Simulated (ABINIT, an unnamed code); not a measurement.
# Excitons of KBr (Fm-3m): kernels and approximations, part 3 of 4

Wanted: excitons and ε₂ of KBr (Fm-3m), with cost.

ABINIT 10.8.3 and the unnamed code; LDA and many-body steps on it, plane waves. Known limits of the many-body steps: not at the basis limit; no spin-orbit coupling; bindings not settled in the k mesh.

So far. Step 7 (Beyond Tamm-Dancoff): The lowest state lies at 5.670 eV, 1.048 eV under the direct gap. Step 9 (Dielectric constant by perturbation theory): The field response gives a mean ε∞ of 2.63, which the model screening below takes as its input.

## 10. Model screening

This step: ABINIT 10.8.3; Bethe-Salpeter equation on LDA with a scissors shift, plane waves, norm-conserving pseudopotentials.

Input file run.abi:

```
acell 3*1.0 Angstrom
rprim 
  0.000000000000 3.300000000000 3.300000000000
  3.300000000000 -0.000000000000 3.300000000000
  3.300000000000 3.300000000000 0.000000000000
ntypat 2
znucl 19 35
natom 2
typat 1 2
xred 
  0.000000000000 0.000000000000 0.000000000000
  0.500000000000 0.500000000000 0.500000000000
pp_dirpath "pseudos"
pseudos "K.upf, Br.upf"
ecut 32
ngkpt 4 4 4
nshiftk 1
shiftk 0 0 0
kptopt 1
chksymbreak 0
istwfk *1
occopt 1
irdwfk 1
optdriver 99
bs_calctype 1
mbpt_sciss 2.686 eV
bs_loband 6
nband 14
bs_exchange_term 1
bs_coulomb_term 21
bs_coupling 0
bs_algorithm 2
bs_freq_mesh 0 13 0.1 eV
zcut 0.15 eV
ecuteps 4
ecutwfn 16
inclvkb 2
mdf_epsinf 2.63
irdden 1
bs_haydock_niter 300
bs_haydock_tol -0.02 0
indata_prefix "in"
outdata_prefix "out"
tmpdata_prefix "tmp"
```

Launch:

```bash
> OMP_NUM_THREADS=1 mpirun -n 4 abinit run.abi > log
```

Numbers of over 12 decimals in the logs are rounded to 6 here.

The log of the run:

```text
.Version 10.8.3 of ABINIT. v10.8.2 released Aug 2026.

 Symmetries : space group Fm -3 m (#225); Bravais cF (face-center cubic)
[... echo of the input left out ...]
== DATASET  1 ==================================================================
-   mpi_nproc: 4, omp_nthreads: 1 (-1 if OMP is not activated)

--- !DatasetInfo
iteration_state: {dtset: 1, }
dimensions: {natom: 2, nkpt: 8, mband: 14, nsppol: 1, nspinor: 1, nspden: 1, mpw: 1524, }
cutoff_energies: {ecut:  16.0, pawecutdg:  -1.0, }
[...]
0.1000   2.4958   0.0009   2.0909   0.0003   2.2645   0.0006
   0.2000   2.4967   0.0019   2.0913   0.0007   2.2651   0.0011
[...]
0.8000   2.5159   0.0078   2.0980   0.0027   2.2766   0.0046
   0.9000   2.5215   0.0089   2.0999   0.0031   2.2799   0.0053

== END DATASET(S) ==============================================================
================================================================================

 -outvars: echo values of variables after computation  --------
           etotal      0.0000000000E+00
            nband          14
             nkpt           8
          spgroup         225
 [... the other variables as echoed above ...]

 Calculation completed.
```

Numbers from this step:

```
direct gap of the transition levels : 6.718 eV
transitions in the window           : 1152
Coulomb term of one mesh cell       : 0.9366 eV
```

The ε₂ has structure finer than the step of the table below, so its rows give means over 0.25 eV, whole bins alone (the curve runs from 0 to 13 eV). Peaks (eV: height): BSE 5.800: 2.54, 6.900: 6.07, 8.100: 3.61, 10.000: 3.00, 10.500: 4.15, 12.000: 3.09; no electron-hole interaction 6.700: 1.09, 8.200: 3.29, 9.400: 5.42, 10.400: 3.88, 10.900: 3.18, 11.800: 5.15; Kohn-Sham, no shift 4.000: 1.06, 5.700: 3.24, 6.700: 5.54, 7.700: 3.89, 8.200: 3.16, 9.100: 5.17.

Mean over the three Cartesian directions of q; broadening 0.15 eV; transition window only. Limits: finite bands, cutoff and mesh; no spin-orbit coupling; exciton not shown settled in the k mesh. The ε₂ by photon energy; means over each step:

```
photon energy (eV)      BSE  no electron-hole interaction  Kohn-Sham, no shift
              0.25  0.00142                        8.4e-4              0.00235
              0.50  0.00288                       0.00167              0.00480
              0.75  0.00434                       0.00255              0.00732
              1.00  0.00590                       0.00343               0.0100
              1.25  0.00755                       0.00435               0.0129
              1.50  0.00930                       0.00530               0.0162
              1.75   0.0112                        0.0063               0.0199
              2.00   0.0133                       0.00737               0.0243
              2.25   0.0157                        0.0085               0.0297
              2.50   0.0184                       0.00973               0.0365
              2.75   0.0214                        0.0111               0.0457
              3.00   0.0251                        0.0126               0.0594
              3.25   0.0295                        0.0142               0.0829
              3.50   0.0349                        0.0161                0.137
              3.75   0.0418                        0.0183                0.336
              4.00   0.0509                        0.0207                0.867
              4.25   0.0635                        0.0236                0.502
              4.50   0.0822                        0.0270                0.257
              4.75    0.113                        0.0312                0.273
              5.00    0.172                        0.0365                0.435
              5.25    0.321                        0.0434                 1.10
              5.50    0.955                        0.0533                 2.86
              5.75     2.21                        0.0684                 2.87
              6.00     1.07                        0.0964                 1.65
              6.25    0.620                         0.166                 1.79
              6.50    1.000                         0.466                 3.78
              6.75     3.29                         0.875                 4.82
              7.00     4.25                         0.393                 3.32
              7.25     1.61                         0.251                 2.56
              7.50     1.77                         0.300                 2.89
              7.75     1.93                         0.523                 3.39
              8.00     2.83                          1.51                 2.53
              8.25     3.29                          3.11                 2.82
              8.50     2.31                          2.57                 2.41
              8.75     1.55                          1.49                 3.17
              9.00     1.72                          2.16                 4.80
              9.25     1.51                          4.40                 3.99
              9.50     1.74                          4.45                 3.03
              9.75     1.89                          3.03                 3.00
             10.00     2.68                          2.53                 2.92
             10.25     2.64                          3.18                 2.32
             10.50     3.82                          3.13                 1.24
             10.75     3.66                          2.60                0.781
             11.00     3.35                          2.69                0.742
             11.25     2.58                          2.48                0.524
             11.50     2.40                          3.60                0.320
             11.75     2.61                          4.92                0.158
             12.00     2.92                          3.54                0.104
             12.25     1.95                          3.03               0.0792
             12.50     1.01                          3.00               0.0638
             12.75     1.07                          2.84               0.0531
```

## 11. Empty states on the mesh, 4×4×4 mesh, 22 bands

This step: DFT, LDA, plane waves, norm-conserving pseudopotentials.

Input file run.abi:

```
acell 3*1.0 Angstrom
rprim 
  0.000000000000 3.300000000000 3.300000000000
  3.300000000000 -0.000000000000 3.300000000000
  3.300000000000 3.300000000000 0.000000000000
ntypat 2
znucl 19 35
natom 2
typat 1 2
xred 
  0.000000000000 0.000000000000 0.000000000000
  0.500000000000 0.500000000000 0.500000000000
pp_dirpath "pseudos"
pseudos "K.upf, Br.upf"
ecut 32
ngkpt 4 4 4
nshiftk 1
shiftk 0.11 0.21 0.31
kptopt 3
chksymbreak 0
iscf -2
irdden 1
istwfk *1
nband 22
nbdbuf 4
tolwfr 1e-09
nstep 60
prtvol 0
indata_prefix "in"
outdata_prefix "out"
tmpdata_prefix "tmp"
```

The log of the run:

```text
.Version 10.8.3 of ABINIT. v10.8.2 released Aug 2026.

 Symmetries : space group Fm -3 m (#225); Bravais cF (face-center cubic)
[... echo of the input left out ...]
== DATASET  1 ==================================================================
-   mpi_nproc: 4, omp_nthreads: 1 (-1 if OMP is not activated)

--- !DatasetInfo
iteration_state: {dtset: 1, }
dimensions: {natom: 2, nkpt: 64, mband: 22, nsppol: 1, nspinor: 1, nspden: 1, mpw: 4221, }
cutoff_energies: {ecut:  32.0, pawecutdg:  -1.0, }
[...]
-1.01643   -0.46219   -0.41645   -0.41642   -0.41600   -0.01028   -0.00799   -0.00786
   0.14529    0.26024    0.26517    0.26617    0.29635    0.29805    0.41028    0.51959
   0.52318    0.53906    0.53994    0.56673    0.57208    0.62958
 prteigrs : prtvol=0 or 1, do not print more k-points.

== END DATASET(S) ==============================================================
================================================================================

 -outvars: echo values of variables after computation  --------
            nband          22
             nkpt          64
          spgroup         225
 [... the other variables as echoed above ...]

 Calculation completed.
```

This step gave:

```
gap                                                           : 4.167 eV
k of the valence top                                          : 0.0275, 0.0525, 0.0775
k of the conduction bottom                                    : 0.0275, 0.0525, 0.0775
least direct gap                                              : 4.167 eV
k points computed                                             : 64
lowest point of the top converged band, above the valence top : 13.03 eV
```

On this mesh the gap is 4.167 eV.

## 12. Shifted k mesh (4×4×4)

This step: Bethe-Salpeter equation on LDA with a scissors shift, plane waves, norm-conserving pseudopotentials.

Edit run.abi of step 11 so:

```diff
@@ -20,10 +20,23 @@
 chksymbreak 0
-iscf -2
+istwfk *1
+occopt 1
+irdwfk 1
+optdriver 99
+bs_calctype 1
+mbpt_sciss 2.686 eV
+bs_loband 6
+nband 14
+bs_exchange_term 1
+bs_coulomb_term 21
+bs_coupling 0
+bs_algorithm 2
+bs_freq_mesh 0 13 0.1 eV
+zcut 0.15 eV
+ecuteps 3
+ecutwfn 16
+inclvkb 2
+mdf_epsinf 2.63
 irdden 1
-istwfk *1
-nband 22
-nbdbuf 4
-tolwfr 1e-09
-nstep 60
-prtvol 0
+bs_haydock_niter 300
+bs_haydock_tol -0.02 0
 indata_prefix "in"
```

The log of the run:

```text
.Version 10.8.3 of ABINIT. v10.8.2 released Aug 2026.

 Symmetries : space group Fm -3 m (#225); Bravais cF (face-center cubic)
[... echo of the input left out ...]
== DATASET  1 ==================================================================
-   mpi_nproc: 4, omp_nthreads: 1 (-1 if OMP is not activated)

--- !DatasetInfo
iteration_state: {dtset: 1, }
dimensions: {natom: 2, nkpt: 64, mband: 14, nsppol: 1, nspinor: 1, nspden: 1, mpw: 1491, }
cutoff_energies: {ecut:  16.0, pawecutdg:  -1.0, }
[...]
0.1000   2.4720   0.0009   2.0770   0.0003   2.3014   0.0006
   0.2000   2.4729   0.0018   2.0773   0.0006   2.3020   0.0012
[...]
0.8000   2.4910   0.0074   2.0838   0.0026   2.3144   0.0050
   0.9000   2.4963   0.0084   2.0857   0.0030   2.3179   0.0057

== END DATASET(S) ==============================================================
================================================================================

 -outvars: echo values of variables after computation  --------
           etotal      0.0000000000E+00
            nband          14
             nkpt          64
          spgroup         225
 [... the other variables as echoed above ...]

 Calculation completed.
```

Numbers from this step:

```
direct gap of the transition levels : 6.854 eV
transitions in the window           : 1152
Coulomb term of one mesh cell       : 0.9366 eV
```

## 13. Empty states on the mesh, 6×6×6 mesh, 22 bands

This step: DFT, LDA, plane waves, norm-conserving pseudopotentials.

Input file run.abi:

```
acell 3*1.0 Angstrom
rprim 
  0.000000000000 3.300000000000 3.300000000000
  3.300000000000 -0.000000000000 3.300000000000
  3.300000000000 3.300000000000 0.000000000000
ntypat 2
znucl 19 35
natom 2
typat 1 2
xred 
  0.000000000000 0.000000000000 0.000000000000
  0.500000000000 0.500000000000 0.500000000000
pp_dirpath "pseudos"
pseudos "K.upf, Br.upf"
ecut 32
ngkpt 6 6 6
nshiftk 1
shiftk 0.11 0.21 0.31
kptopt 3
chksymbreak 0
iscf -2
irdden 1
istwfk *1
nband 22
nbdbuf 4
tolwfr 1e-09
nstep 60
prtvol 0
indata_prefix "in"
outdata_prefix "out"
tmpdata_prefix "tmp"
```

The log of the run:

```text
.Version 10.8.3 of ABINIT. v10.8.2 released Aug 2026.

 Symmetries : space group Fm -3 m (#225); Bravais cF (face-center cubic)
[... echo of the input left out ...]
== DATASET  1 ==================================================================
-   mpi_nproc: 4, omp_nthreads: 1 (-1 if OMP is not activated)

--- !DatasetInfo
iteration_state: {dtset: 1, }
dimensions: {natom: 2, nkpt: 216, mband: 22, nsppol: 1, nspinor: 1, nspden: 1, mpw: 4238, }
cutoff_energies: {ecut:  32.0, pawecutdg:  -1.0, }
[...]
-1.01644   -0.46204   -0.41643   -0.41641   -0.41622   -0.00871   -0.00766   -0.00760
   0.14282    0.26175    0.26399    0.26444    0.29563    0.29640    0.40677    0.52878
   0.53024    0.54010    0.54662    0.56195    0.56446    0.63212
 prteigrs : prtvol=0 or 1, do not print more k-points.

== END DATASET(S) ==============================================================
================================================================================

 -outvars: echo values of variables after computation  --------
            nband          22
             nkpt         216
          spgroup         225
 [... the other variables as echoed above ...]

 Calculation completed.
```

Numbers from this step:

```
gap                                                           : 4.093 eV
k of the valence top                                          : 0.0183, 0.035, 0.0517
k of the conduction bottom                                    : 0.0183, 0.035, 0.0517
least direct gap                                              : 4.093 eV
k points computed                                             : 216
lowest point of the top converged band, above the valence top : 12.98 eV
```

On this mesh the gap is 4.093 eV.

## 14. Denser, shifted k mesh (6×6×6)

This step: Bethe-Salpeter equation on LDA with a scissors shift, plane waves, norm-conserving pseudopotentials.

Edit run.abi of step 13 so:

```diff
@@ -20,10 +20,23 @@
 chksymbreak 0
-iscf -2
+istwfk *1
+occopt 1
+irdwfk 1
+optdriver 99
+bs_calctype 1
+mbpt_sciss 2.686 eV
+bs_loband 6
+nband 14
+bs_exchange_term 1
+bs_coulomb_term 21
+bs_coupling 0
+bs_algorithm 2
+bs_freq_mesh 0 13 0.1 eV
+zcut 0.15 eV
+ecuteps 3
+ecutwfn 16
+inclvkb 2
+mdf_epsinf 2.63
 irdden 1
-istwfk *1
-nband 22
-nbdbuf 4
-tolwfr 1e-09
-nstep 60
-prtvol 0
+bs_haydock_niter 300
+bs_haydock_tol -0.02 0
 indata_prefix "in"
```

The log of the run:

```text
.Version 10.8.3 of ABINIT. v10.8.2 released Aug 2026.

 Symmetries : space group Fm -3 m (#225); Bravais cF (face-center cubic)
[... echo of the input left out ...]
== DATASET  1 ==================================================================
-   mpi_nproc: 4, omp_nthreads: 1 (-1 if OMP is not activated)

--- !DatasetInfo
iteration_state: {dtset: 1, }
dimensions: {natom: 2, nkpt: 216, mband: 14, nsppol: 1, nspinor: 1, nspden: 1, mpw: 1497, }
cutoff_energies: {ecut:  16.0, pawecutdg:  -1.0, }
[...]
0.1000   2.4674   0.0009   2.0749   0.0003   2.2993   0.0006
   0.2000   2.4683   0.0018   2.0753   0.0006   2.2999   0.0012
[...]
0.8000   2.4861   0.0073   2.0817   0.0026   2.3121   0.0050
   0.9000   2.4913   0.0082   2.0836   0.0029   2.3157   0.0056

== END DATASET(S) ==============================================================
================================================================================

 -outvars: echo values of variables after computation  --------
           etotal      0.0000000000E+00
            nband          14
             nkpt         216
          spgroup         225
 [... the other variables as echoed above ...]

 Calculation completed.
```

This step gave:

```yaml
direct_gap_of_the_transition_levels: 6.779 eV
transitions_in_the_window: 3888
coulomb_term_of_one_mesh_cell: 0.6244 eV
```

(Part 3 of 4 ends here.)

[Paths, hosts, dates, memory and timing lines, banners, echoed tables and standing remarks are left out of the program output.]

[Logs are printed without paths, hosts, clocks, repeated set-up lines and the standing remarks that a program may print on its own settings, such as how far it seeks lower states.]

[Runs of the session that timed out or met a known fault of the program may be left out.]

[Hosts, paths, dates, database ids (printed as entryN), source tags and the programs' standing remarks are cut or masked in the printed files.]

[G0W0 gaps are taken among the corrected bands and points alone; a level outside them can change the order at an edge.]

[Where the unnamed code stands beside ABINIT at settings called matched, ABINIT's density can come from a denser mesh and the files from another edition; pairs whose starting gaps differed by over 0.03 eV were left out, so agreement reads better than it is.]
